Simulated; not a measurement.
# GdNi: which magnetic order is lowest, part 2 of 2

A self-consistent run ends on one state, which hangs on the start. Several orders of GdNi are therefore started and their energies compared.

Plane-wave spin-polarised DFT; first run at PBEsol with U = 6 eV on Gd f; each input names its own settings.

So far. Step 2 (Start 1: ferro ++++): The run ends ferromagnetic, with moments up to 7.12 μB; some typed moments fell under 0.15 μB. Step 3 (Order 2, typed as antiferro +−−+): The run ends antiferromagnetic, with moments up to 7.07 μB; some typed moments fell under 0.15 μB, 7.77 meV an atom above the first run in free energy.

## (5) Run 4 (antiferro q=(0,0,1/2) +−+−+−−+)

Level of this step: PBEsol with U = 6 eV on Gd f; plane-wave spin-polarised DFT, collinear, default PAW files, self-consistent single point.

This order needs a doubled cell of 8 atoms.

input.yaml reads:

```yaml
crystal:
  lattice:
    - [1.889, -5.1825, 0.0]
    - [1.889, 5.1825, 0.0]
    - [0.0, 0.0, 8.442]
  atoms:
    - { symbol: Gd, position: [0.86, 0.14, 0.125], spin: 7.0 }
    - { symbol: Gd, position: [0.86, 0.14, 0.625], spin: -7.0 }
    - { symbol: Gd, position: [0.14, 0.86, 0.375], spin: 7.0 }
    - { symbol: Gd, position: [0.14, 0.86, 0.875], spin: -7.0 }
    - { symbol: Ni, position: [0.572, 0.428, 0.125], spin: 1.0 }
    - { symbol: Ni, position: [0.572, 0.428, 0.625], spin: -1.0 }
    - { symbol: Ni, position: [0.428, 0.572, 0.375], spin: -1.0 }
    - { symbol: Ni, position: [0.428, 0.572, 0.875], spin: 1.0 }
magnetization:
  spin_polarized: true
kpoints:
  mp_grid: { grid: [10, 10, 4] }
hamiltonian:
  xc: pbesol
  hubbard: { sites: [{ species: Gd, l: f, u_eff: 6.0 }] }
scf:
  occupations: { method: fermi_dirac, width: 0.15 }
checkpoint:
  write: ground.run
  compress: false
  write_wavefunctions: false
  write_every: 100000
```

Command:

```bash
dft run input.yaml --threads 2 --pin off --max-ram 5120MiB --backend cpu --events-out ev --progress --plain --runs-dir out
```

Numbers of over 12 decimals in the logs are rounded to 6 here.

Log:

```text
Gd: projections on atomic orbitals take those of the free atom [Kr 4d10] 4f7 5s2 5p6 5d1 6s2, of charge +0.00 (hamiltonian.pseudopotentials.projection_atoms); the dataset's partial waves leave at most 2.5e-4 of an orbital's norm unspanned inside its sphere
Ni: projections on atomic orbitals take those of the free atom [Ne] 3s2 3p6 3d8 4s2, of charge +0.00 (hamiltonian.pseudopotentials.projection_atoms); the dataset's partial waves leave at most 1.6e-6 of an orbital's norm unspanned inside its sphere
[...]
SCF iter   8: F=—  HF=-60134.296610 eV  |F-HF|=—  |Δ(HF+E_count)|=   1.32e-2  Δρ=1.88e-3 (↑1.87e-3 ↓1.88e-3)  dr2=1.38e-2  dr2_m=1.32e-3  M=0.000 μB ∫|m|=29.378 μB  β_m=0.79  ethr=1.49e-4  ⟨swp⟩=1.0  Hψ=25272  notcnv=0
SCF iter   9: F=—  HF=-60134.297329 eV  |F-HF|=—  |Δ(HF+E_count)|=   7.19e-4  Δρ=5.79e-4 (↑5.79e-4 ↓3.55e-4)  dr2=7.28e-4  dr2_m=1.64e-4  M=-0.000 μB ∫|m|=29.401 μB  β_m=0.90  ethr=9.58e-6  ⟨swp⟩=1.2  Hψ=27159  notcnv=0
Error: SIGTERM received: cancelled by the caller after 9 completed SCF iterations
```

The job ended after 4.7 min (2 threads of Arm Neoverse V2, shared host; peak memory 3.6 GiB).

Residual by cycle:

cycle, log10 residual and a bar from the least value:
```
        1        1.7 ##############################
        2        0.9 #########################
        3        1.2 ##########################
        4        0.4 ######################
        5       -0.6 ###############
        6        0.3 #####################
        7       -0.7 ###############
        8       -1.9 ########
        9       -3.1
```

The run was cut off at its time limit.

After 9 cycles the residual stands at 7.3e-4.

The program's message: “Error: SIGTERM received: cancelled by the caller after 9 completed SCF iterations”

## (6) Start 5: antiferro q=(1/2,1/2,1/2) +−+−+−−+

The cell is doubled to 8 atoms to hold this order.

input.yaml, the sections that differ from step 5:

```yaml
crystal:
  lattice:
    - [3.778, -10.365, 0.0]
    - [3.778, 0.0, 0.0]
    - [1.889, -5.1825, 4.221]
  atoms:
    - { symbol: Gd, position: [0.235, 0.14, 0.25], spin: 7.0 }
    - { symbol: Gd, position: [0.735, 0.14, 0.25], spin: -7.0 }
    - { symbol: Gd, position: [0.265, 0.86, 0.75], spin: 7.0 }
    - { symbol: Gd, position: [0.765, 0.86, 0.75], spin: -7.0 }
    - { symbol: Ni, position: [0.947, 0.428, 0.25], spin: 1.0 }
    - { symbol: Ni, position: [0.447, 0.428, 0.25], spin: -1.0 }
    - { symbol: Ni, position: [0.553, 0.572, 0.75], spin: -1.0 }
    - { symbol: Ni, position: [0.053, 0.572, 0.75], spin: 1.0 }
kpoints:
  mp_grid: { grid: [5, 10, 10] }
# magnetization, hamiltonian, scf, checkpoint: as in step 5
```

Log:

```text
Gd: projections on atomic orbitals take those of the free atom [Kr 4d10] 4f7 5s2 5p6 5d1 6s2, of charge +0.00 (hamiltonian.pseudopotentials.projection_atoms); the dataset's partial waves leave at most 2.5e-4 of an orbital's norm unspanned inside its sphere
Ni: projections on atomic orbitals take those of the free atom [Ne] 3s2 3p6 3d8 4s2, of charge +0.00 (hamiltonian.pseudopotentials.projection_atoms); the dataset's partial waves leave at most 1.6e-6 of an orbital's norm unspanned inside its sphere
[...]
SCF iter   5: F=—  HF=-60134.277918 eV  |F-HF|=—  |Δ(HF+E_count)|=   6.55e-1  Δρ=7.80e-3 (↑7.78e-3 ↓7.80e-3)  dr2=2.00e-1  dr2_m=2.70e-2  M=-0.000 μB ∫|m|=29.297 μB  β_m=0.65  ethr=1.73e-3  ⟨swp⟩=3.1  Hψ=64830  notcnv=0
SCF iter   6: F=—  HF=-60134.294896 eV  |F-HF|=—  |Δ(HF+E_count)|=   1.70e-2  Δρ=3.91e-3 (↑3.91e-3 ↓3.65e-3)  dr2=4.75e-2  dr2_m=8.51e-3  M=0.000 μB ∫|m|=29.262 μB  β_m=0.82  ethr=1.39e-4  ⟨swp⟩=2.0  Hψ=59234  notcnv=0
Error: SIGTERM received: cancelled by the caller after 6 completed SCF iterations
```

The job ended after 4.8 min (2 threads; peak memory 3.5 GiB).

Residual by cycle:

cycle, log10 residual and a bar from the least value:
```
        1        1.7 ##############################
        2        0.9 #####################
        3        1.2 ########################
        4        0.4 #################
        5       -0.7 ######
        6       -1.3
```

The run was cut off at its time limit.

After 6 cycles the residual stands at 0.048.

The program's message: “Error: SIGTERM received: cancelled by the caller after 6 completed SCF iterations”

## (7) Energies of the orders

Lowest of the starts tried; no proof of the ground state; magnetic atoms are those with over 0.25 μB in the lowest state with moments; «order kept» is no where a typed moment turned over or fell under 0.15 μB. Ranking, by row:

```tsv
typed order	final state	order kept	energy over the lowest (meV an atom)	energy (meV a magnetic atom)	largest moment (μB)	net moment (μB a cell)	atoms
ferro ++++	ferromagnetic	no	0	0	7.12	14.62	4
antiferro +--+	antiferromagnetic	no	7.774	15.55	7.071	0	4
```

## (8) Summary of results

```
lowest state found                : ferromagnetic (typed ferro ++++)
largest site moment in that state : 7.12 μB
net moment a cell in that state   : 14.6 μB
next state                        : antiferromagnetic, 15.5 meV a magnetic atom higher
```

In words: Of the runs that finished, the ferromagnetic state from the start «ferro ++++» lies lowest, with moments up to 7.12 μB, 16 meV a magnetic atom below the next, an antiferromagnetic state. Not in the ranking, since the run did not finish: «antiferro q=(0,1/2,0) +−−+−++−», «antiferro q=(0,0,1/2) +−+−+−−+» and «antiferro q=(1/2,1/2,1/2) +−+−+−−+».

**Limits.** Only free energies at a smearing of 0.15 eV are compared; with states at the Fermi level the differences shift at zero width. Only the starts of this study were tried; further patterns, canted and longer-period orders are not in the ranking. The cell is a database entry; whether it is the phase that this substance takes at low temperature was not checked, so the results belong to this structure alone. The 4f shell is half filled, so it carries no orbital moment to first order.

[Logs and program files are shortened in this print: banners, set-up blocks, solver, clock and traceback lines can be left out without a mark of their own.]

[Logs are printed without paths, hosts, clocks, repeated set-up lines and the standing remarks that a program may print on its own settings, such as how far it seeks lower states.]

[Hosts, paths, dates, database ids (printed as entryN), source tags and the programs' standing remarks are cut or masked in the printed files.]

[Where a cell is said to come from a database of computed structures, the database is the Materials Project.]
